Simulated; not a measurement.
# Al2O3 (Corundum): a band-gap study from PBE to G0W0 at the band limit, part 2 of 2

Wanted: the gap of Al2O3 (Corundum) by functionals, hybrids and G0W0, carried to the basis limit, with what remains uncertain.

Density functionals, hybrids, G0W0, plane waves, PAW. Known limits of the many-body steps: not at the basis limit.

So far. Step 10 (G0W0, 4×4×4 mesh, 354 empty bands, screening to 150 eV): Against the run with 4×4×4 mesh, 125 empty bands, screening to 75 eV, the gap moves by +0.33 eV.

In doubt: masses and optical values from hybrid runs of this build are listed as unsure (step 11), which bears on the screening that GW takes from such a start.

**11. G0W0@HSE06, 4×4×4 mesh, 354 empty bands, screening to 150 eV**

One-shot GW remembers its start. Another functional's orbitals and levels show by how much.

This step: G0W0 on HSE06, plane waves, PAW.

input.yaml

```yaml
crystal:
  lattice:
    - [2.38025, 1.3742379782, 4.3318666667]
    - [-2.38025, 1.3742379782, 4.3318666667]
    - [0.0, -2.7484759565, 4.3318666667]
  atoms:
    - { symbol: Al, position: [0.35216, 0.35216, 0.35216] }
    - { symbol: Al, position: [0.14784, 0.14784, 0.14784] }
    - { symbol: Al, position: [0.64784, 0.64784, 0.64784] }
    - { symbol: Al, position: [0.85216, 0.85216, 0.85216] }
    - { symbol: O, position: [0.55668, 0.94332, 0.25] }
    - { symbol: O, position: [0.25, 0.55668, 0.94332] }
    - { symbol: O, position: [0.94332, 0.25, 0.55668] }
    - { symbol: O, position: [0.44332, 0.05668, 0.75] }
    - { symbol: O, position: [0.75, 0.44332, 0.05668] }
    - { symbol: O, position: [0.05668, 0.75, 0.44332] }
kpoints:
  mp_grid: { grid: [4, 4, 4] }
hamiltonian:
  xc: hse06
scf:
  occupations: { method: fixed }
gw:
  n_empty_bands: 354
  ecut_chi: 150.0
  qp_bands: [v3, c3]
  qp_kpoints: band_edges
  screening: { model: contour_deformation }
```

The run is started by

```console
$ dft run input.yaml --threads 3 --pin off --max-ram 64512MiB --backend cuda --events-out ev --progress --plain --runs-dir out --devices 1 --max-vram 24GiB  # rebuilt from the run's record
```

It took 39 s on 1 × NVIDIA H100 80GB HBM3 (shared by 3 runs) with 3 threads of AMD EPYC 7R13 (Zen 3), shared host; peak memory 1.9 GiB; 57 s of CPU time.

This step gave:

```yaml
bands_summed: 378
rpa_eps_infinity_on_this_mesh_eigenvalues: 2.697, 2.716, 2.716
plane_waves_in_the_screening_matrix: 339
g0w0_gap_on_the_mesh: 9.710 eV
k_of_the_valence_top: 0, 0, 0
k_of_the_conduction_bottom: 0, 0, 0
starting_gap_on_the_mesh: 8.080 eV
least_direct_g0w0_gap_on_the_computed_points: 9.710 eV
```

Against the run with 4×4×4 mesh, 354 empty bands, screening to 150 eV on PBE, the gap moves by +0.80 eV, while the start moved by +1.86 eV.

**12. G0W0@PBE, 4×4×4 mesh, 354 empty bands, screening to 150 eV, plasmon pole**

A plasmon pole stands in for the full frequency dependence of the screening; this run shows what that costs in accuracy.

This step: G0W0 on PBE, plane waves, PAW.

input.yaml, as its differences from that of step 11:

```diff
@@ -19,3 +19,3 @@
 hamiltonian:
-  xc: hse06
+  xc: pbe
 scf:
@@ -27,2 +27,2 @@
   qp_kpoints: band_edges
-  screening: { model: contour_deformation }
+  screening: { model: godby_needs }
```

The job ended after 20 s (1 × NVIDIA H100 80GB HBM3 (shared by 3 runs) with 3 threads; peak memory 2.3 GiB; 43 s of CPU time).

This step gave:

```
bands summed                                 : 378
plasmon-pole fit frequency                   : 27.90 eV
RPA ε∞ on this mesh (eigenvalues)            : 3.063, 3.091, 3.091
plane waves in the screening matrix          : 339
G0W0 gap on the mesh                         : 8.867 eV
k of the valence top                         : 0, 0, 0
k of the conduction bottom                   : 0, 0, 0
starting gap on the mesh                     : 6.217 eV
least direct G0W0 gap on the computed points : 8.867 eV
```

Against the run with 4×4×4 mesh, 354 empty bands, screening to 150 eV, the gap moves by −0.05 eV.

**13. G0W0@LDA, 4×4×4 mesh, 354 empty bands, screening to 150 eV**

This step: G0W0 on LDA, plane waves, PAW.

input.yaml, as its differences from that of step 12:

```diff
@@ -19,3 +19,3 @@
 hamiltonian:
-  xc: pbe
+  xc: lda
 scf:
@@ -27,2 +27,2 @@
   qp_kpoints: band_edges
-  screening: { model: godby_needs }
+  screening: { model: contour_deformation }
```

Elapsed: 9.8 s, on 1 × NVIDIA H100 80GB HBM3 (shared by 3 runs) with 3 threads; peak memory 1.5 GiB; 17 s of CPU time.

Numbers from this step:

| Item | Value |
| --- | --- |
| bands summed | 378 |
| RPA ε∞ on this mesh (eigenvalues) | 3.127, 3.158, 3.158 |
| plane waves in the screening matrix | 339 |
| G0W0 gap on the mesh | 8.905 eV |
| k of the valence top | 0, 0, 0 |
| k of the conduction bottom | 0, 0, 0 |
| starting gap on the mesh | 6.160 eV |
| least direct G0W0 gap on the computed points | 8.905 eV |

Against the run with 4×4×4 mesh, 354 empty bands, screening to 150 eV on HSE06, the gap moves by −0.81 eV, while the start moved by −1.92 eV.

**14. The ladder**

Times are wall times on 1 × NVIDIA H100 80GB HBM3 (shared by 3 runs) with 3 threads of AMD EPYC 7R13 (Zen 3), shared host, good to a factor of about two. G0W0 rows are gaps on the mesh, lowered by the amount that the mesh misses the start's edges, a rough step that assumes the same correction there.

| level | gap (eV) | least direct gap (eV) | time |
| --- | --- | --- | --- |
| PBE | 6.22 | 6.22 | 5.2 s |
| LDA | 6.16 | 6.16 | 3.3 s |
| r2SCAN | 7.11 | 7.11 | 3.3 s |
| HSE06 | 8.08 | 8.08 | 17 s |
| PBE0 | 8.83 | 8.83 | 19 s |
| DDH-PBE0 | 9.46 | 9.46 | 29 s |
| G0W0@PBE (125 empty bands) | 8.58 | - | 6.5 s |
| G0W0@PBE (354 empty bands) | 8.91 | - | 19 s |
| G0W0@HSE06 (354 empty bands) | 9.71 | - | 39 s |
| G0W0@PBE (354 empty bands, plasmon pole) | 8.87 | - | 20 s |
| G0W0@LDA (354 empty bands) | 8.90 | - | 9.8 s |

**15. Adding up the best estimate**

| term | eV | running total (eV) |
| --- | --- | --- |
| G0W0 on the mesh, top rung | 8.912 | 8.912 |
| to the limit, by a line in one over the bands through the two top rungs | +0.215 | 9.127 |

Changes that are not added in, each against a run with equal bands and cutoff:

| change | eV |
| --- | --- |
| start HSE06 | +0.80 |
| plasmon pole in place of full frequency | −0.05 |
| start LDA | −0.01 |

**16. Outcome**

```
PBE gap                     : 6.22 eV, direct
HSE06                       : 8.08 eV
PBE0                        : 8.83 eV
DDH-PBE0                    : 9.46 eV
G0W0, top rung on the mesh  : 8.91 eV
best estimate, G0W0@PBE     : 9.13 eV
GW settings of the top rung : 4×4×4 mesh, 354 empty bands, screening to 150 eV
known limits                : one-shot GW, static lattice; one k mesh, untested
```

In words: The best estimate for G0W0@PBE is 9.13 eV, direct on the mesh, against 6.22 eV at the start. The limit rests on the two highest rungs, unchecked by another pair. Of the changes left open the largest, +0.80 eV, comes from starting at HSE06. Among the functionals PBE0 comes nearest: −0.30 eV from the estimate. DDH-PBE0 is about as near. That ranking leans on the start chosen for G0W0. The RPA ε∞ on the GW mesh averages 3.1 against 3.2 from perturbation theory, which takes a denser mesh of its own and holds the xc response as well. All runs took 3.1 min, 51 % of it in G0W0. Against experiment, by the best estimate: the gap of 9.13 eV lies +0.43 eV from the measured 8.7 eV (optical, quoted 2018). An exciton line or allowed optical edge lies below the quasiparticle gap by the binding energy; a forbidden edge can push the onset above it. The calculation has static nuclei and no excitons; a measured gap holds zero-point and thermal motion, which mostly lowers it. The computed ε∞ of 3.22 and 3.25 stands beside the measured 3 (2019), 3.068 (2021) and 3.042 (2021). Since the estimate itself misses experiment by 0.43 eV, nearness to it is no verdict on a functional.

[Paths, hosts, dates, memory and timing lines, banners, echoed tables and standing remarks are left out of the program output.]

[Logs are printed without paths, hosts, clocks, repeated set-up lines and the standing remarks that a program may print on its own settings, such as how far it seeks lower states.]

[Runs of the session that timed out or met a known fault of the program may be left out.]

[Cells called generated may have been cut or substituted from an entry of the Crystallography Open Database or the Materials Project.]

[Hosts, paths, dates, database ids (printed as entryN), source tags and the programs' standing remarks are cut or masked in the printed files.]
